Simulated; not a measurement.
# LiGa with a Ga vacancy: unfolded bands

Wanted: the spectral function A(k,E) of LiGa with a Ga vacancy along the parent's path.

Main program and level: unnamed code; DFT, PBEsol, plane-wave PAW, default files, scalar-relativistic.

## Step 1: The host crystal

Symmetry: Fd-3m, No. 227, cubic system. The conventional cell has a = 6.169 Å, b = 6.169 Å, c = 6.169 Å, α = 90.00°, β = 90.00°, γ = 90.00°. Ga has 4 Li at 2.67 Å and 4 Ga at 2.67 Å nearest. Li has 4 Li at 2.67 Å and 4 Ga at 2.67 Å nearest. Farther neighbours are not listed.

Structure file:

```cif
data_structure
_symmetry_space_group_name_H-M 'Fd-3m:1'
_symmetry_Int_Tables_number 227
_cell_length_a 6.1690
_cell_length_b 6.1690
_cell_length_c 6.1690
_cell_angle_alpha 90.000
_cell_angle_beta 90.000
_cell_angle_gamma 90.000
_cell_volume 234.77
loop_
_atom_site_label
_atom_site_type_symbol
_atom_site_symmetry_multiplicity
_atom_site_Wyckoff_symbol
_atom_site_fract_x
_atom_site_fract_y
_atom_site_fract_z
_atom_site_occupancy
Ga1 Ga 8 a 0.25000 0.25000 0.25000 1
Li1 Li 8 b 0.25000 0.75000 0.25000 1
```

## Step 2: The host crystal

The perfect host is the reference for the supercell.

File input.yaml:

```yaml
crystal:
  lattice:
    - [0.0, 3.0845, 3.0845]
    - [3.0845, 0.0, 3.0845]
    - [3.0845, 3.0845, 0.0]
  atoms:
    - { symbol: Ga, position: [0.75, 0.75, 0.75] }
    - { symbol: Ga, position: [0.5, 0.5, 0.5] }
    - { symbol: Li, position: [0.25, 0.25, 0.25] }
    - { symbol: Li, position: [0.0, 0.0, 0.0] }
kpoints:
  mp_grid: { grid: [6, 6, 6] }
scf:
  occupations: { method: fermi_dirac, width: 0.05 }
  n_extra_bands: 4
hamiltonian:
  xc: pbesol
  pseudopotentials: { kind: paw }
output:
  forces: true
  stress: true
```

Run with:

```console
$ dft run input.yaml --threads 2 --pin off --max-ram 6144MiB --backend cpu --events-out ev --progress --plain --runs-dir out
```

Numbers of over 12 decimals in the logs are rounded to 6 here.

Log:

```text
scf.n_extra_bands = 4 over 16 filled bands (N_el = 32.0): the run solves 20 bands
Engine: dft, aarch64-unknown-linux-gnu
Pseudopotentials: kind: paw
Pseudopotential: Ga, paw, valence charge 13, recommended cutoff 420 eV (normal), Ga.paw
Pseudopotential: Li, paw, valence charge 3, recommended cutoff 420 eV (normal), Li.paw
Functional definition: PBEsol
  exchange = pbesol_x
  correlation = pbesol_c
Crystal: 4 atoms, lattice volume = 58.693 Å³
Basis set: ecut = 420 eV, 1139 PW (Γ), exchange–correlation on 60×60×60 points (8 copies of the dense FFT grid, shifted against one another)
Bands: 20, of which v1, the nominal top of the filled ones, is band 16 counted from 1 (15 counted from 0)
Symmetry: 48 space group operations
Space group: Fd-3m (ITA 227), of the structure as read, at distance tolerance 3.9e-5 Å
k-points: 16 of 216
Non-local potential: Ga, projectors of the file, l = 0: 2, l = 1: 2, l = 2: 3, l = 3: 1
Non-local potential: Li, projectors of the file, l = 0: 3, l = 1: 2, l = 2: 1
PAW form: soft (Blöchl's): semilocal exchange-correlation on the pseudo side does not see the compensation charge
PAW frozen core: Ga, regenerated for the run's functional, and the local potential with it (the file was generated under x = pbe(κ = 0.804, μ = 0.219515), c = pbe(β = 0.066725))
PAW one-centre angular grid: Ga, 590 points (default); XC on 64 Gauss nodes
PAW one-centre angular grid: Li, 110 points (default); XC on 64 Gauss nodes
Initial density: superposition of atomic densities (neutral atoms: chi_scale 0, normalization atom), corrected by the library's trained network
Initial wavefunctions: pseudopotential atomic-orbital guess
Functional: x = pbesol(κ = 0.804, μ = 0.123457), c = pbesol(β = 0.046)
SCF iter   1: F=—  HF=-7893.710602 eV  |F-HF|=—  |Δ(HF+E_count)|=         —  Δρ=2.51e-3  dr2=1.06e-3  ethr=1.77e-3  ⟨swp⟩=5.4  Hψ=1358  notcnv=0
preconditioner: auto → none  [insulator: Δε(μ)=0.194 eV  Ē_g=15.021 eV  σ=0.050 eV  W_gap=0.60  n_scr=14 (ndim 8)  ℏωp=25.6 eV  f_vac=0.000  D(μ)=0.59/eV (n_scr^D=0)  ε∞_Penn≈3.9]
SCF iter   2: F=—  HF=-7893.708315 eV  |F-HF|=—  |Δ(HF+E_count)|=   2.29e-3  Δρ=1.17e-3  dr2=2.28e-4  ethr=3.31e-6  ⟨swp⟩=2.4  Hψ=689  notcnv=0
SCF iter   3: F=—  HF=-7893.708186 eV  |F-HF|=—  |Δ(HF+E_count)|=   1.30e-4  Δρ=1.08e-4  dr2=5.37e-6  ethr=7.14e-7  ⟨swp⟩=2.0  Hψ=558  notcnv=0
SCF iter   4: F=—  HF=-7893.708193 eV  |F-HF|=—  |Δ(HF+E_count)|=   6.88e-6  Δρ=2.03e-4  dr2=1.32e-5  ethr=1.68e-8  ⟨swp⟩=2.1  Hψ=566  notcnv=0
SCF iter   5: F=—  HF=-7893.708181 eV  |F-HF|=—  |Δ(HF+E_count)|=   1.12e-5  Δρ=3.62e-5  dr2=3.03e-7  ethr=1.68e-8  ⟨swp⟩=2.0  Hψ=544  notcnv=0
SCF iter   6: F=-7893.708181 eV  HF=-7893.708181 eV  |F-HF|=5.18e-8  |Δ(HF+E_count)|=   1.84e-7  Δρ=9.81e-6  dr2=3.34e-8  ethr=3.13e-10  ⟨swp⟩=4.0  Hψ=1094  notcnv=0
SCF 1 converged in 6 iterations: F = -7893.708181 eV  dr2 = 3.34e-8
  greatest PAW one-centre occupation: 1.000 electrons in one spin orbital (limit 2), on the Li atom at site 3 (counted from 0), in its partial waves of l = 0
SCF converged after 6 iterations
Free energy (F): -7893.708181 eV
Harris-Foulkes:  -7893.708181 eV  (|F-HF|=5.18e-8)
Internal energy: -7893.702501 eV  (E = F + TS)
E sigma→0 (E₀):  -7893.705341 eV
Entropy (-TS):   -0.005680 eV (-1.420 meV/atom)
Fermi energy:    8.312166 eV
--- Per-component energies (eV) ---
  E_band       = -265.391606
  E_kinetic    = 277.440309
  E_local      = -4216.273903  (includes V_loc(G=0)·N_el)
  E_nonlocal   = 781.732293
  E_hartree    = 1938.791439
  E_xc         = -159.933190
  E_vxc        = -145.910248  (∫ρ·V_xc dr)
  E_paw        = -3934.631924  (= ΣΔE_a)
  E_vpaw       = -839.978557  (= ΣTr[D̂ρ^β])
  E_aug_tail   = -0.000236  (compensation charges beyond the density's cutoff)
  E_ewald      = -2582.553244
  E_core_change = 1.725956  (= ΣΔE_core)
  E_smearing   = -0.005680  (= −TS)
  E_closure    = -0.000000  (closes the sum)
  Σ components = -7893.708181   (vs F -7893.708181, Δ=0.00e0)
--- Forces (eV/Å), atoms counted from 1 ---
  atom   1  Ga     0.00000000    -0.00000000    -0.00000000
  atom   2  Ga    -0.00000000     0.00000000    -0.00000000
  atom   3  Li     0.00000000    -0.00000000     0.00000000
  atom   4  Li    -0.00000000    -0.00000000     0.00000000
  max |Σ_I F_I| component: 3.35e-17 eV/Å
--- Stress (GPa, compression-positive) ---
       -0.780361      -0.000000      -0.000000
        0.000000      -0.780361      -0.000000
       -0.000000      -0.000000      -0.780361
  P = ⅓ Tr σ = -0.7804 GPa (-7.804 kbar)
```

It took 0.77 s on 2 threads of Arm Neoverse V1, shared host; peak memory 0.31 GiB.

Reading the cycles: dr2 is the Hartree energy of the density residual (eV), the measure of convergence; HF is the Harris–Foulkes estimate of the energy, which meets the free energy F at convergence.

Numbers from this step:

* free energy: -7893.7082 eV
* energy at zero smearing: -7893.7053 eV
* smearing term TS: 0.005680 eV
* Fermi energy: 8.312 eV
* symmetry operations: 48
* pressure: -0.7804 GPa

The run ends at a pressure of -0.78 GPa.

## Step 3: Relaxing the atoms

System of this step: Li8Ga7. The cell holds 15 atoms: 7 Ga and 8 Li. Its edges and angles: a = 6.169 Å, b = 6.169 Å, c = 6.169 Å, α = 90.0°, β = 90.0°, γ = 90.0°. It derives from LiGa. How the cell was made: vacancy; removed: Ga. Nearest the centre at fractional (0.750, 0.750, 0.750): Ga4 at 2.67 Å, Li13 at 2.67 Å, Li15 at 2.67 Å, Li14 at 2.67 Å, Ga6 at 2.67 Å, Ga7 at 2.67 Å, Ga5 at 2.67 Å, Li12 at 2.67 Å.

Atoms near a foreign or missing neighbour move off the ideal sites, so they are relaxed first.

File input.yaml:

```yaml
crystal:
  lattice:
    - [6.169, 0.0, 0.0]
    - [0.0, 6.169, 0.0]
    - [0.0, 0.0, 6.169]
  atoms:
    - { symbol: Ga, position: [0.25, 0.25, 0.75] }
    - { symbol: Ga, position: [0.25, 0.75, 0.25] }
    - { symbol: Ga, position: [0.75, 0.25, 0.25] }
    - { symbol: Ga, position: [0.5, 0.5, 0.5] }
    - { symbol: Ga, position: [0.0, 0.0, 0.5] }
    - { symbol: Ga, position: [0.0, 0.5, 0.0] }
    - { symbol: Ga, position: [0.5, 0.0, 0.0] }
    - { symbol: Li, position: [0.25, 0.25, 0.25] }
    - { symbol: Li, position: [0.75, 0.75, 0.25] }
    - { symbol: Li, position: [0.75, 0.25, 0.75] }
    - { symbol: Li, position: [0.25, 0.75, 0.75] }
    - { symbol: Li, position: [0.0, 0.0, 0.0] }
    - { symbol: Li, position: [0.5, 0.5, 0.0] }
    - { symbol: Li, position: [0.5, 0.0, 0.5] }
    - { symbol: Li, position: [0.0, 0.5, 0.5] }
kpoints:
  mp_grid: { grid: [6, 6, 6] }
scf:
  occupations: { method: fermi_dirac, width: 0.05 }
  n_extra_bands: 17
hamiltonian:
  xc: pbesol
  pseudopotentials: { kind: paw }
output:
  forces: true
relax:
  f_tol: 0.04
  max_steps: 40
```

Log:

```text
[...]
Crystal: 15 atoms, lattice volume = 234.771 Å³
Basis set: ecut = 420 eV, 4625 PW (Γ), exchange–correlation on 90×90×90 points (8 copies of the dense FFT grid, shifted against one another)
Bands: 75, of which v1, the nominal top of the filled ones, is band 58 counted from 1 (57 counted from 0)
Symmetry: 24 space group operations
[...]
k-points: 20 of 216 (time reversal used)
[...]
SCF iter   1: F=—  HF=-27830.661349 eV  |F-HF|=—  |Δ(HF+E_count)|=         —  Δρ=2.72e-3  dr2=1.04e-2  ethr=1.77e-3  ⟨swp⟩=6.4  Hψ=5898  notcnv=0  defer=26
[...]
SCF iter   6: F=-27830.649536 eV  HF=-27830.649537 eV  |F-HF|=5.40e-7  |Δ(HF+E_count)|=   2.48e-7  Δρ=1.50e-5  dr2=6.20e-7  ethr=6.50e-9  ⟨swp⟩=2.0  Hψ=4210  notcnv=0
SCF 1 converged in 6 iterations: F = -27830.649536 eV  dr2 = 6.20e-7
[...]
relax step   1: F+E_penalty+E_count = -27830.64953619 eV  Δ(F+E_penalty+E_count) = +0.000e0 eV  max|allowed force component| = 1.656e-1 eV/Å  Δτ_max = 0.0000 Å  (6 SCF iters, dr2 threshold 4.00e-5 eV, accepted)
[...]
iter 1 solved again at ethr=3.30e-4 eV; its pass at ethr=3.10e-3 eV (dr2=3.79e-1 eV) is discarded
[...]
SCF iter   9: F=-27830.783215 eV  HF=-27830.783215 eV  |F-HF|=3.31e-8  |Δ(HF+E_count)|=   1.55e-6  Δρ=5.82e-6  dr2=1.34e-7  ethr=1.29e-9  ⟨swp⟩=4.0  Hψ=4476  notcnv=0
SCF 2 converged in 9 iterations: F = -27830.783215 eV  dr2 = 1.34e-7
[...]
relax step   2: F+E_penalty+E_count = -27830.78321533 eV  Δ(F+E_penalty+E_count) = -1.337e-1 eV  max|allowed force component| = 8.225e-2 eV/Å  Δτ_max = 0.1950 Å  (9 SCF iters, dr2 threshold 1.71e-6 eV, accepted)
SCF iter   1: F=—  HF=-27830.794934 eV  |F-HF|=—  |Δ(HF+E_count)|=         —  Δρ=2.44e-3  dr2=3.47e-3  ethr=1.00e-4  ⟨swp⟩=4.0  Hψ=2750  notcnv=0  defer=149
[...]
SCF iter   6: F=-27830.794525 eV  HF=-27830.794525 eV  |F-HF|=2.53e-8  |Δ(HF+E_count)|=   7.09e-8  Δρ=3.09e-6  dr2=2.47e-8  ethr=8.70e-11  ⟨swp⟩=4.0  Hψ=4849  notcnv=0
SCF 3 converged in 6 iterations: F = -27830.794525 eV  dr2 = 2.47e-8
relax step   3: F+E_penalty+E_count = -27830.79452501 eV  Δ(F+E_penalty+E_count) = -1.131e-2 eV  max|allowed force component| = 1.040e-2 eV/Å  Δτ_max = 0.0332 Å  (6 SCF iters, accepted)
SCF converged after 6 iterations
Free energy (F): -27830.794525 eV
[...]
Internal energy: -27830.777756 eV  (E = F + TS)
E sigma→0 (E₀):  -27830.786141 eV
Entropy (-TS):   -0.016769 eV (-1.118 meV/atom)
Fermi energy:    6.660399 eV
[...]
--- Forces (eV/Å), atoms counted from 1 ---
  atom   1  Ga     0.00000000     0.00000000     0.00000000
  atom   2  Ga     0.00000000    -0.00000000    -0.00000000
  atom   3  Ga     0.00000000     0.00000000     0.00000000
  atom   4  Ga    -0.01040079    -0.01040079    -0.01040079
  atom   5  Ga     0.01040079     0.01040079    -0.01040079
  atom   6  Ga     0.01040079    -0.01040079     0.01040079
  atom   7  Ga    -0.01040079     0.01040079     0.01040079
  atom   8  Li    -0.00000000     0.00000000     0.00000000
  atom   9  Li    -0.00000000     0.00000000    -0.00000000
  atom  10  Li    -0.00000000    -0.00000000     0.00000000
  atom  11  Li    -0.00000000     0.00000000    -0.00000000
  atom  12  Li    -0.00596905    -0.00596905    -0.00596905
  atom  13  Li     0.00596905     0.00596905    -0.00596905
  atom  14  Li     0.00596905    -0.00596905     0.00596905
  atom  15  Li    -0.00596905     0.00596905     0.00596905
  max |Σ_I F_I| component: 2.63e-16 eV/Å
--- Relaxed structure (3 steps of the walk, 3 accepted, 0 SCFs on fresh bases) ---
  F+E_penalty+E_count = -27830.79452501 eV   max|allowed force component| = 1.040e-2 eV/Å
  atoms:
    - { symbol: Ga, position: [0.25, 0.25, 0.750000] }
    - { symbol: Ga, position: [0.25, 0.750000, 0.25] }
    - { symbol: Ga, position: [0.750000, 0.25, 0.25] }
    - { symbol: Ga, position: [0.504298, 0.504298, 0.504298] }
    - { symbol: Ga, position: [-0.00429775, -0.00429775, 0.504298] }
    - { symbol: Ga, position: [-0.00429775, 0.504298, -0.00429775] }
    - { symbol: Ga, position: [0.504298, -0.00429775, -0.00429775] }
    - { symbol: Li, position: [0.25, 0.25, 0.25] }
    - { symbol: Li, position: [0.750000, 0.750000, 0.25] }
    - { symbol: Li, position: [0.750000, 0.25, 0.750000] }
    - { symbol: Li, position: [0.25, 0.750000, 0.750000] }
    - { symbol: Li, position: [-0.019650, -0.019650, -0.019650] }
    - { symbol: Li, position: [0.519650, 0.519650, -0.019650] }
    - { symbol: Li, position: [0.519650, -0.019650, 0.519650] }
    - { symbol: Li, position: [-0.019650, 0.519650, 0.519650] }
```

Elapsed: 44 s, on 2 threads; peak memory 0.64 GiB.

This run has no spin polarisation although its electron count is odd.

Step by step:

| step | energy less that of the first step (eV) | largest force component (eV/Å) |
| --- | --- | --- |
| 1 | 0.0000 | 0.1656 |
| 2 | -0.1337 | 0.0822 |
| 3 | -0.1450 | 0.0104 |

Forces are held to the 24 operations that the run works with; a distortion that breaks them can't arise in this run.

The atoms that moved most (Å):

| atom | dx | dy | dz | length |
| --- | --- | --- | --- | --- |
| Li12 | -0.121 | -0.121 | -0.121 | 0.210 |
| Li14 | 0.121 | -0.121 | 0.121 | 0.210 |
| Li15 | -0.121 | 0.121 | 0.121 | 0.210 |
| Li13 | 0.121 | 0.121 | -0.121 | 0.210 |
| Ga6 | -0.027 | 0.027 | -0.027 | 0.046 |
| Ga5 | -0.027 | -0.027 | 0.027 | 0.046 |
| Ga7 | 0.027 | -0.027 | -0.027 | 0.046 |
| Ga4 | 0.027 | 0.027 | 0.027 | 0.046 |

This step gave:

* free energy: -27830.7945 eV
* energy at zero smearing: -27830.7861 eV
* smearing term TS: 0.01677 eV
* Fermi energy: 6.660 eV
* symmetry operations: 24

The relaxation ends 9.7 meV an atom lower, with a largest force component of 0.010 eV/Å.

(Part 1 of 3 ends here.)

[Logs are printed without paths, hosts, clocks, repeated set-up lines and the standing remarks that a program may print on its own settings, such as how far it seeks lower states.]

[Hosts, paths, dates, database ids (printed as entryN), source tags and the programs' standing remarks are cut or masked in the printed files.]

[Maps of the electrostatic potential energy from the program leave out the sawtooth potential of an applied field or a dipole correction, so their vacuum need not be flat; work functions include it.]
